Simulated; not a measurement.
# Charge state −1 of Mg_i (8-fold void) in MgO (Fm-3m)

Aim: the structure, spin and electronic states of Mg_i (8-fold void) in MgO (Fm-3m) with charge −1. The model is a cell of 54 host atoms with 1 Mg put in.

Method: plane-wave PAW DFT, PBEsol; relaxation and single points of a defect supercell at fixed charge in a uniform background.

### Step 1. The starting structure

The cell holds 55 atoms: 28 Mg and 27 O. Cell: a = 8.941 Å, b = 8.941 Å, c = 8.941 Å, α = 60.0°, β = 60.0°, γ = 60.0°. It derives from MgO (space group Fm-3m). Nearest the centre at fractional (0.250, 0.250, 0.917): Mg55 at 0.00 Å, Mg25 at 1.83 Å, O2 at 1.83 Å, Mg7 at 1.83 Å, O24 at 1.83 Å, O12 at 1.83 Å, Mg19 at 1.83 Å, Mg29 at 1.83 Å. The cell carries charge −1.

Structure file:

```xyz
55
Lattice="0.0000 6.3223 6.3223 6.3223 0.0000 6.3223 6.3223 6.3223 0.0000" Properties=species:S:1:pos:R:3 pbc="T T T"
Mg    0.0000    0.0000    0.0000
O     2.1074    2.1074    2.1074
Mg    2.1074    2.1074    0.0000
O     4.2149    4.2149    2.1074
Mg    4.2149    4.2149    0.0000
O     6.3223    6.3223    2.1074
Mg    2.1074    0.0000    2.1074
O     4.2149    2.1074    4.2149
Mg    4.2149    2.1074    2.1074
O     6.3223    4.2149    4.2149
Mg    6.3223    4.2149    2.1074
O     8.4297    6.3223    4.2149
Mg    4.2149    0.0000    4.2149
O     6.3223    2.1074    6.3223
Mg    6.3223    2.1074    4.2149
O     8.4297    4.2149    6.3223
Mg    8.4297    4.2149    4.2149
O    10.5372    6.3223    6.3223
Mg    0.0000    2.1074    2.1074
O     2.1074    4.2149    4.2149
Mg    2.1074    4.2149    2.1074
O     4.2149    6.3223    4.2149
Mg    4.2149    6.3223    2.1074
O     6.3223    8.4297    4.2149
Mg    2.1074    2.1074    4.2149
O     4.2149    4.2149    6.3223
Mg    4.2149    4.2149    4.2149
O     6.3223    6.3223    6.3223
Mg    6.3223    6.3223    4.2149
O     8.4297    8.4297    6.3223
Mg    4.2149    2.1074    6.3223
O     6.3223    4.2149    8.4297
Mg    6.3223    4.2149    6.3223
O     8.4297    6.3223    8.4297
Mg    8.4297    6.3223    6.3223
O    10.5372    8.4297    8.4297
Mg    0.0000    4.2149    4.2149
O     2.1074    6.3223    6.3223
Mg    2.1074    6.3223    4.2149
O     4.2149    8.4297    6.3223
Mg    4.2149    8.4297    4.2149
O     6.3223   10.5372    6.3223
Mg    2.1074    4.2149    6.3223
O     4.2149    6.3223    8.4297
Mg    4.2149    6.3223    6.3223
O     6.3223    8.4297    8.4297
Mg    6.3223    8.4297    6.3223
O     8.4297   10.5372    8.4297
Mg    4.2149    4.2149    8.4297
O     6.3223    6.3223   10.5372
Mg    6.3223    6.3223    8.4297
O     8.4297    8.4297   10.5372
Mg    8.4297    8.4297    8.4297
O    10.5372   10.5372   10.5372
Mg    7.3760    7.3760    3.1611
```

The host's dielectric constants go in as inputs: 3.24 for the electrons alone, 10.37 with the ions, from a response run on this crystal (DFPT, PBEsol) at that run's own cell.

The cell's shortest repeat is 8.9 Å.

The run is spin-polarised, with the moment locked to 1 μB.

### Step 2. Relaxation, PBEsol

Each atom starts 0.05 Å or so off its site in a random direction: a symmetric start keeps its symmetry, and would miss off-centre moves and Jahn–Teller distortions. Forces are taken at the zone centre alone. The cell holds 1 electron more than the neutral one, with a uniform background that keeps it neutral on the whole. The electron count is odd, so at least one spin is unpaired; this run locks the moment at 1 μB.

Input file qm1_M1.relax_smeared/input.yaml:

```yaml
crystal:
  lattice:
    - [0.0, 2.10743285, 2.10743285]
    - [2.10743285, 0.0, 2.10743285]
    - [2.10743285, 2.10743285, 0.0]
  atoms:
    - { symbol: Mg, position: [0.0, 0.0, 0.0] }
    - { symbol: O, position: [0.5, 0.5, 0.5] }
  supercell: [3, 3, 3]
  defects: [{ interstitial: { symbol: Mg, position: [0.25, 0.25, 0.916667] } }]
total_charge: -1
basis:
  ecutwfc: 420
  xc_grid: 2
hamiltonian:
  xc: pbesol
  pseudopotentials: { kind: paw, paw: { folder: soft_1 }, xc_functional: pbe }
kpoints:
  mp_grid: { grid: [1, 1, 1] }
magnetization:
  spin_polarized: true
  initial_magnetization: 1
  spin_locking: { lock_magnetization: hard }
scf:
  occupations: { method: fermi_dirac, width: 0.01 }
  max_iter: 80
output:
  forces: true
  charged_corrections: { epsilon: 3.24, static_epsilon: 10.37 }
relax:
  f_tol: 0.01
  max_steps: 80
  random_displacement: { amplitude: 0.05, seed: 1103 }
checkpoint:
  write: "../qm1_M1.relax_smeared.run"
  compress: false
  write_wavefunctions: true
  write_every: 100000
```

Run with:

```bash
$ dft run input.yaml --threads 4 --pin off --max-ram 7536MiB --backend cpu --events-out ev --progress --plain --runs-dir out
```

Numbers of over 12 decimals in the logs are rounded to 6 here.

The log of the run:

```text
[... repeated set-up lines and file paths are left out, and long positions are rounded to six places ...]
Engine: dft, aarch64-unknown-linux-gnu
Pseudopotentials: kind: paw
Pseudopotential: Mg, paw, valence charge 10, recommended cutoff 420 eV (normal), soft_1/Mg.paw
Pseudopotential: O, paw, valence charge 6, recommended cutoff 420 eV (normal), soft_1/O.paw
Functional definition: PBEsol
  exchange = pbesol_x
  correlation = pbesol_c
Crystal: 55 atoms, lattice volume = 505.423 Å³
Basis set: ecut = 420 eV, 9841 PW (Γ), exchange–correlation on 120×120×120 points (8 copies of the dense FFT grid, shifted against one another)
Bands: 277, of which v1, the nominal top of the filled ones, is band 222 counted from 1 (221 counted from 0)
Symmetry: 1 space group operations
k-points: 1
Non-local potential: Mg, projectors of the file, l = 0: 3, l = 1: 2, l = 2: 1
Non-local potential: O, projectors of the file, l = 0: 2, l = 1: 2, l = 2: 1
PAW form: soft (Blöchl's): semilocal exchange-correlation on the pseudo side does not see the compensation charge
PAW frozen core: Mg, regenerated for the run's functional, and the local potential with it (the file was generated under x = pbe(κ = 0.804, μ = 0.219515), c = pbe(β = 0.066725))
PAW frozen core: O, regenerated for the run's functional, and the local potential with it (the file was generated under x = pbe(κ = 0.804, μ = 0.219515), c = pbe(β = 0.066725))
PAW one-centre angular grid: Mg, 110 points (default); XC on 64 Gauss nodes
PAW one-centre angular grid: O, 110 points (default); XC on 64 Gauss nodes
Initial density: superposition of atomic densities (chi_scale 0.1, normalization cell, long waves kept (reshape's long-wave potential 0.24 eV rms))
Starting moments: Σ|m| = 1 μB on 55 of 55 sites
Initial wavefunctions: pseudopotential atomic-orbital guess
Functional: x = pbesol(κ = 0.804, μ = 0.123457), c = pbesol(β = 0.046)
SCF iter   1: F=—  HF=-68726.665860 eV  |F-HF|=—  |Δ(HF+E_count)|=         —  Δρ=3.50e-2 (↑3.25e-2 ↓3.50e-2)  dr2=1.51e1  dr2_m=6.87e-2  M=1.000 μB ∫|m|=1.013 μB  β_m=0.30  ethr=3.10e-3  ⟨swp⟩=6.0  Hψ=2172  notcnv=0
preconditioner: auto → Resta (q_TF=auto, 2.669 Å⁻¹)  ε∞=3.6  [insulator: Δε(μ)=0.260 eV  Ē_g=14.963 eV  σ=0.010 eV  W_gap=1.00  n_scr=168 (ndim 8)  ℏωp=24.0 eV  f_vac=0.000  D(μ)=0.00/eV (n_scr^D=0)  ε∞_Penn≈3.6]
spin=Collinear: Resta preconditioning applied to the charge; magnetization (m = ρ↑ − ρ↓) channel mixes plain (no charge-response kernel on spin).
SCF iter   2: F=—  HF=-68725.445879 eV  |F-HF|=—  |Δ(HF+E_count)|=    1.22e0  Δρ=2.39e-2 (↑2.19e-2 ↓2.39e-2)  dr2=7.00e0  dr2_m=3.10e-2  M=1.000 μB ∫|m|=1.020 μB  β_m=0.58  ethr=3.10e-3  ⟨swp⟩=2.0  Hψ=653  notcnv=0  defer=96
SCF iter   3: F=—  HF=-68725.748316 eV  |F-HF|=—  |Δ(HF+E_count)|=   3.02e-1  Δρ=4.98e-3 (↑4.98e-3 ↓4.95e-3)  dr2=3.24e-1  dr2_m=2.53e-3  M=1.000 μB ∫|m|=1.061 μB  β_m=0.67  ethr=1.58e-3  ⟨swp⟩=4.0  Hψ=880  notcnv=0  defer=96
SCF iter   4: F=—  HF=-68725.833364 eV  |F-HF|=—  |Δ(HF+E_count)|=   8.50e-2  Δρ=1.62e-3 (↑1.62e-3 ↓1.53e-3)  dr2=4.06e-2  dr2_m=2.97e-4  M=1.000 μB ∫|m|=1.078 μB  β_m=0.68  ethr=7.30e-5  ⟨swp⟩=2.0  Hψ=868  notcnv=0  defer=96
SCF iter   5: F=—  HF=-68725.835722 eV  |F-HF|=—  |Δ(HF+E_count)|=   2.36e-3  Δρ=6.07e-4 (↑6.07e-4 ↓5.40e-4)  dr2=5.36e-3  dr2_m=1.25e-4  M=1.000 μB ∫|m|=1.084 μB  β_m=0.68  ethr=9.16e-6  ⟨swp⟩=2.5  Hψ=695  notcnv=0  defer=96
SCF iter   6: F=—  HF=-68725.836164 eV  |F-HF|=—  |Δ(HF+E_count)|=   4.42e-4  Δρ=2.14e-4 (↑2.14e-4 ↓1.84e-4)  dr2=4.87e-4  dr2_m=1.11e-5  M=1.000 μB ∫|m|=1.085 μB  β_m=0.74  ethr=1.21e-6  ⟨swp⟩=2.0  Hψ=692  notcnv=0  defer=96
SCF iter   7: F=—  HF=-68725.835703 eV  |F-HF|=—  |Δ(HF+E_count)|=   4.61e-4  Δρ=9.17e-5 (↑9.17e-5 ↓6.93e-5)  dr2=1.10e-4  dr2_m=2.34e-6  M=1.000 μB ∫|m|=1.085 μB  β_m=0.66  ethr=1.10e-7  ⟨swp⟩=2.0  Hψ=677  notcnv=0  defer=96
SCF iter   8: F=—  HF=-68725.835697 eV  |F-HF|=—  |Δ(HF+E_count)|=   5.68e-6  Δρ=3.05e-5 (↑3.05e-5 ↓2.27e-5)  dr2=1.03e-5  dr2_m=5.80e-7  M=1.000 μB ∫|m|=1.085 μB  β_m=0.71  ethr=2.47e-8  ⟨swp⟩=2.0  Hψ=677  notcnv=0  defer=96
SCF iter   9: F=—  HF=-68725.835699 eV  |F-HF|=—  |Δ(HF+E_count)|=   2.23e-6  Δρ=1.35e-5 (↑1.35e-5 ↓8.11e-6)  dr2=1.93e-6  dr2_m=1.43e-7  M=1.000 μB ∫|m|=1.085 μB  β_m=0.68  ethr=5.64e-10  ⟨swp⟩=4.0  Hψ=1771  notcnv=0
SCF iter  10: F=—  HF=-68725.835699 eV  |F-HF|=—  |Δ(HF+E_count)|=   1.03e-7  Δρ=5.59e-6 (↑5.59e-6 ↓4.31e-6)  dr2=3.87e-7  dr2_m=2.48e-8  M=1.000 μB ∫|m|=1.085 μB  β_m=0.67  ethr=4.36e-10  ⟨swp⟩=3.0  Hψ=1392  notcnv=0
SCF iter  11: F=-68725.835699 eV  HF=-68725.835699 eV  |F-HF|=2.72e-8  |Δ(HF+E_count)|=   2.25e-8  Δρ=2.27e-6 (↑2.27e-6 ↓1.29e-6)  dr2=5.64e-8  dr2_m=4.72e-9  M=1.000 μB ∫|m|=1.085 μB  ethr=8.73e-11  ⟨swp⟩=3.0  Hψ=1180  notcnv=0
SCF 1 converged in 11 iterations: F = -68725.835699 eV  dr2 = 5.64e-8
  greatest PAW one-centre occupation: 1.003 electrons in one spin orbital (limit 2), on the Mg atom at site 54 (counted from 0), in its partial waves of l = 1
relax step   1: F+E_penalty+E_count = -68725.83569924 eV  Δ(F+E_penalty+E_count) = +0.000e0 eV  max|allowed force component| = 6.302e0 eV/Å  Δτ_max = 0.0000 Å  (11 SCF iters, dr2 threshold 2.50e-6 eV, accepted)
[... the SCF cycles and remarks between the steps are left out from here to the last step ...]
relax step   2: F+E_penalty+E_count = -68730.69132545 eV  Δ(F+E_penalty+E_count) = -4.856e0 eV  max|allowed force component| = 3.723e0 eV/Å  Δτ_max = 0.1685 Å  (5 SCF iters, dr2 threshold 1.00e-4 eV, accepted)
relax step   3: F+E_penalty+E_count = -68733.22883977 eV  Δ(F+E_penalty+E_count) = -2.538e0 eV  max|allowed force component| = 2.052e0 eV/Å  Δτ_max = 0.2000 Å  (6 SCF iters, dr2 threshold 1.00e-4 eV, accepted)
relax step   4: F+E_penalty+E_count = -68734.01687389 eV  Δ(F+E_penalty+E_count) = -7.880e-1 eV  max|allowed force component| = 7.888e-1 eV/Å  Δτ_max = 0.2000 Å  (6 SCF iters, dr2 threshold 1.00e-4 eV, accepted)
relax step   5: F+E_penalty+E_count = -68734.23428885 eV  Δ(F+E_penalty+E_count) = -2.174e-1 eV  max|allowed force component| = 4.973e-1 eV/Å  Δτ_max = 0.2000 Å  (7 SCF iters, dr2 threshold 9.20e-5 eV, accepted)
relax step   6: F+E_penalty+E_count = -68734.31231168 eV  Δ(F+E_penalty+E_count) = -7.802e-2 eV  max|allowed force component| = 6.385e-1 eV/Å  Δτ_max = 0.2000 Å  (7 SCF iters, dr2 threshold 3.66e-5 eV, accepted)
relax step   7: F+E_penalty+E_count = -68734.39209064 eV  Δ(F+E_penalty+E_count) = -7.978e-2 eV  max|allowed force component| = 2.725e-1 eV/Å  Δτ_max = 0.0506 Å  (5 SCF iters, dr2 threshold 1.00e-4 eV, accepted)
relax step   8: F+E_penalty+E_count = -68734.46413533 eV  Δ(F+E_penalty+E_count) = -7.204e-2 eV  max|allowed force component| = 2.752e-1 eV/Å  Δτ_max = 0.2000 Å  (7 SCF iters, dr2 threshold 1.35e-5 eV, accepted)
relax step   9: F+E_penalty+E_count = -68734.44655957 eV  Δ(F+E_penalty+E_count) = +1.758e-2 eV  max|allowed force component| = 3.234e-1 eV/Å  Δτ_max = 0.1850 Å  (7 SCF iters, dr2 threshold 1.38e-5 eV, rejected (line search))
relax step  10: F+E_penalty+E_count = -68734.50451740 eV  Δ(F+E_penalty+E_count) = -4.038e-2 eV  max|allowed force component| = 3.564e-2 eV/Å  Δτ_max = 0.0685 Å  (9 SCF iters, accepted)
relax step  11: F+E_penalty+E_count = -68734.50679089 eV  Δ(F+E_penalty+E_count) = -2.273e-3 eV  max|allowed force component| = 1.341e-2 eV/Å  Δτ_max = 0.0194 Å  (8 SCF iters, accepted)
SCF iter   1: F=—  HF=-68734.507594 eV  |F-HF|=—  |Δ(HF+E_count)|=         —  Δρ=1.17e-4 (↑1.17e-4 ↓9.41e-5)  dr2=1.52e-4  dr2_m=5.02e-6  M=1.000 μB ∫|m|=1.120 μB  β_m=0.30  ethr=6.71e-7  ⟨swp⟩=5.0  Hψ=1136  notcnv=0  defer=94
SCF iter   2: F=—  HF=-68734.507593 eV  |F-HF|=—  |Δ(HF+E_count)|=   1.20e-6  Δρ=8.03e-5 (↑8.03e-5 ↓6.67e-5)  dr2=7.00e-5  dr2_m=2.46e-6  M=1.000 μB ∫|m|=1.120 μB  β_m=0.60  ethr=3.44e-8  ⟨swp⟩=1.5  Hψ=639  notcnv=0  defer=94
SCF iter   3: F=—  HF=-68734.506919 eV  |F-HF|=—  |Δ(HF+E_count)|=   6.74e-4  Δρ=1.92e-5 (↑1.92e-5 ↓1.66e-5)  dr2=5.36e-6  dr2_m=7.23e-8  M=1.000 μB ∫|m|=1.120 μB  β_m=0.59  ethr=1.58e-8  ⟨swp⟩=2.0  Hψ=825  notcnv=0  defer=94
SCF iter   4: F=—  HF=-68734.506919 eV  |F-HF|=—  |Δ(HF+E_count)|=   6.48e-7  Δρ=3.85e-6 (↑3.85e-6 ↓3.83e-6)  dr2=2.28e-7  dr2_m=3.79e-9  M=1.000 μB ∫|m|=1.120 μB  β_m=0.75  ethr=1.21e-9  ⟨swp⟩=2.0  Hψ=707  notcnv=0  defer=94
SCF iter   5: F=-68734.506919 eV  HF=-68734.506919 eV  |F-HF|=1.52e-8  |Δ(HF+E_count)|=   2.20e-8  Δρ=1.37e-6 (↑1.31e-6 ↓1.37e-6)  dr2=2.57e-8  dr2_m=3.81e-10  M=1.000 μB ∫|m|=1.120 μB  ethr=2.26e-11  ⟨swp⟩=3.5  Hψ=1449  notcnv=0
SCF 12 converged in 5 iterations: F = -68734.506919 eV  dr2 = 2.57e-8
relax step  12: F+E_penalty+E_count = -68734.50691876 eV  Δ(F+E_penalty+E_count) = -1.279e-4 eV  max|allowed force component| = 2.398e-3 eV/Å  Δτ_max = 0.0039 Å  (5 SCF iters, accepted)
NSCF: frozen V_eff on 1 k-points
the band table was solved once a step of the walk had ended and its energy, with any forces and stress, was formed, with the checks that follow a solve (2077 applications of the Hamiltonian). They found nothing against the state; [...]
SCF converged after 5 iterations
Magnetization: 1.0000 μB (222.0000 up, 221.0000 down)
Absolute magnetization: 1.1123 μB (∫|ρ↑−ρ↓|, with the PAW one-centre terms)
Spin contamination: 0.0047 ħ² per cell (⟨S²⟩ above its minimum at these occupations)
Per-site moments (μB) at R_I (Å): [(0.00220189, 0.802878), (0.00428197, 0.881292), (0.00351737, 0.861257), [... 52 left out ...]
Free energy (F): -68734.506919 eV
Harris-Foulkes:  -68734.506919 eV  (|F-HF|=1.52e-8)
Internal energy: -68734.506919 eV  (E = F + TS)
E sigma→0 (E₀):  -68734.506919 eV
Fermi energy:    14.136879 (↑ 14.460210, ↓ 13.484312) eV
--- Per-component energies (eV) ---
  E_band       = -8069.560710
  E_kinetic    = 6685.209335
  E_local      = -47041.373555  (includes V_loc(G=0)·N_el)
  E_nonlocal   = 6891.418267
  E_hartree    = 15613.950102
  E_xc         = -2734.650040
  E_vxc        = -3523.608620  (∫ρ·V_xc dr)
  E_paw        = -12334.553639  (= ΣΔE_a)
  E_vpaw       = -2309.123555  (= ΣTr[D̂ρ^β])
  E_aug_tail   = 0.018158  (compensation charges beyond the density's cutoff)
  E_ewald      = -35817.126465
  E_core_change = 2.600919  (= ΣΔE_core)
  E_smearing   = -0.000000  (= −TS)
  E_closure    = 0.000000  (closes the sum)
  E_deformation_potential = -18.722490  (in the stress; not in F)
  Σ components = -68734.506919   (vs F -68734.506919, Δ=0.00e0)
--- Forces (eV/Å), atoms counted from 1 ---
  atom   1  Mg     0.00021893     0.00034469     0.00008263
  atom   2  O      0.00105974    -0.00015589    -0.00087340
  [... 3 atoms left out ...]
  atom   6  O      0.00054776     0.00187605     0.00030351
  atom   7  Mg     0.00081300    -0.00089623    -0.00102381
  [... 1 atom left out ...]
  atom   9  Mg    -0.00012785    -0.00028527     0.00029284
  [... 2 atoms left out ...]
  atom  12  O     -0.00043385    -0.00193617    -0.00003970
  [... 6 atoms left out ...]
  atom  19  Mg    -0.00026487     0.00028198     0.00030796
  [... 4 atoms left out ...]
  atom  24  O     -0.00239901     0.00162688    -0.00116668
  atom  25  Mg    -0.00147735    -0.00105045     0.00012937
  [... 3 atoms left out ...]
  atom  29  Mg    -0.00116474     0.00014388    -0.00064695
  [... 25 atoms left out ...]
  atom  55  Mg     0.00115903     0.00031155     0.00238348
  max |Σ_I F_I| component: 4.04e-5 eV/Å
--- Charged-cell corrections in eV (Makov–Payne, q = -1.000 e, ε = 10.370) ---
  F (periodic)     = -68734.506919  (uncorrected; the corrections below are reported, never added to it)
  E_corr1          = +0.251747  (monopole, q²α_M/2εL)
  F Makov-Payne    = -68734.255172  (F + E_corr1; no measured alignment; for a localised charge, not one spread in a band: unchecked)
  no potential alignment in this run, which stands beside a crystal: run the host's input off dft write-host-input, and read the two finished runs by dft place-levels (neither reads a slab, a wire or a sheet, whose cell leaves a vacuum)
--- Band table (eV) ---
  k-point 0 ↑: bands = ["-63.9248", "-63.9230", "-63.9216", "-63.8236", [... 269 left out ...] "20.5916", "20.5919", "20.7225", "20.7233"]
  k-point 0 ↓: bands = ["-63.9238", "-63.9221", "-63.9207", "-63.8227", [... 269 left out ...] "20.6418", "20.6421", "20.7352", "20.7510"]
--- Relaxed structure (12 steps of the walk, 11 accepted, 0 SCFs on fresh bases) ---
  F+E_penalty+E_count = -68734.50691876 eV   max|allowed force component| = 2.398e-3 eV/Å
  atoms:
    - { symbol: Mg, position: [-0.005468, -0.005341, 0.006924] }
    - { symbol: O, position: [0.172627, 0.172697, 0.148514] }
    [... 3 atoms left out ...]
    - { symbol: O, position: [0.148416, 0.148552, 0.858031] }
    - { symbol: Mg, position: [-0.032667, 0.339491, 0.020264] }
    [... 1 atom left out ...]
    - { symbol: Mg, position: [-0.003527, 0.334425, 0.339106] }
    [... 2 atoms left out ...]
    - { symbol: O, position: [0.148496, 0.511490, 0.858073] }
    [... 6 atoms left out ...]
    - { symbol: Mg, position: [0.339362, -0.032566, 0.020269] }
    [... 4 atoms left out ...]
    - { symbol: O, position: [0.511397, 0.148657, 0.857989] }
    - { symbol: Mg, position: [0.339365, 0.339510, 0.020244] }
    [... 3 atoms left out ...]
    - { symbol: Mg, position: [0.376788, 0.376944, 0.535929] }
    [... 25 atoms left out ...]
    - { symbol: Mg, position: [0.275450, 0.275561, 0.839913] }
```

Wall time 84 s (4 threads of Arm Neoverse V1, shared host); peak memory 1.1 GiB; 5.3 min of CPU time.

The steps of the relaxation:

```
step  energy less that of the first step (eV)  largest force component (eV/Å)
   1                                   0.0000                          6.3023
   2                                  -4.8556                          3.7227
   3                                  -7.3931                          2.0515
   4                                  -8.1812                          0.7888
   5                                  -8.3986                          0.4973
   6                                  -8.4766                          0.6385
   7                                  -8.5564                          0.2725
   8                                  -8.6284                          0.2752
   9                                  -8.6109                          0.3234
  10                                  -8.6688                          0.0356
  11                                  -8.6711                          0.0134
  12                                  -8.6712                          0.0024
```

Relaxation step 9 was tried and not accepted.

The atoms that moved most (Å, from the sites as typed, ahead of the random displacement, the mean shift of all atoms taken out):

```
atom      dx      dy      dz  length
Mg29  -0.553  -0.554   0.553   0.959
Mg55  -0.326  -0.326   0.326   0.564
Mg19  -0.080   0.165  -0.165   0.246
 Mg7   0.165  -0.080  -0.165   0.246
Mg25   0.165   0.164   0.080   0.246
  O6   0.039   0.039  -0.227   0.234
 O12   0.227   0.040  -0.039   0.233
 O24   0.040   0.226  -0.039   0.233
```

The largest force component ends at 0.0024 eV/Å, within the tolerance of 0.01 eV/Å. The energy fell by 8.67 eV, counted from the randomly displaced start.

Neighbours of Mg55 at the end:

```
atom  distance (Å)
  O6         1.878
 O24         1.878
 O12         1.878
Mg29         2.219
  O2         2.253
 Mg7         2.328
Mg19         2.328
Mg25         2.329
```

(Continued in part 2 of 2.)

[Logs are printed without paths, hosts, clocks, repeated set-up lines and the standing remarks that a program may print on its own settings, such as how far it seeks lower states.]

[Hosts, paths, dates, database ids (printed as entryN), source tags and the programs' standing remarks are cut or masked in the printed files.]

[A defect's name tells the site on which it was built; relaxed atoms can leave that site.]

[For some hosts the program warned that the k-mesh of the response run may be too coarse for force constants and the static dielectric constant; such warnings are not shown here.]
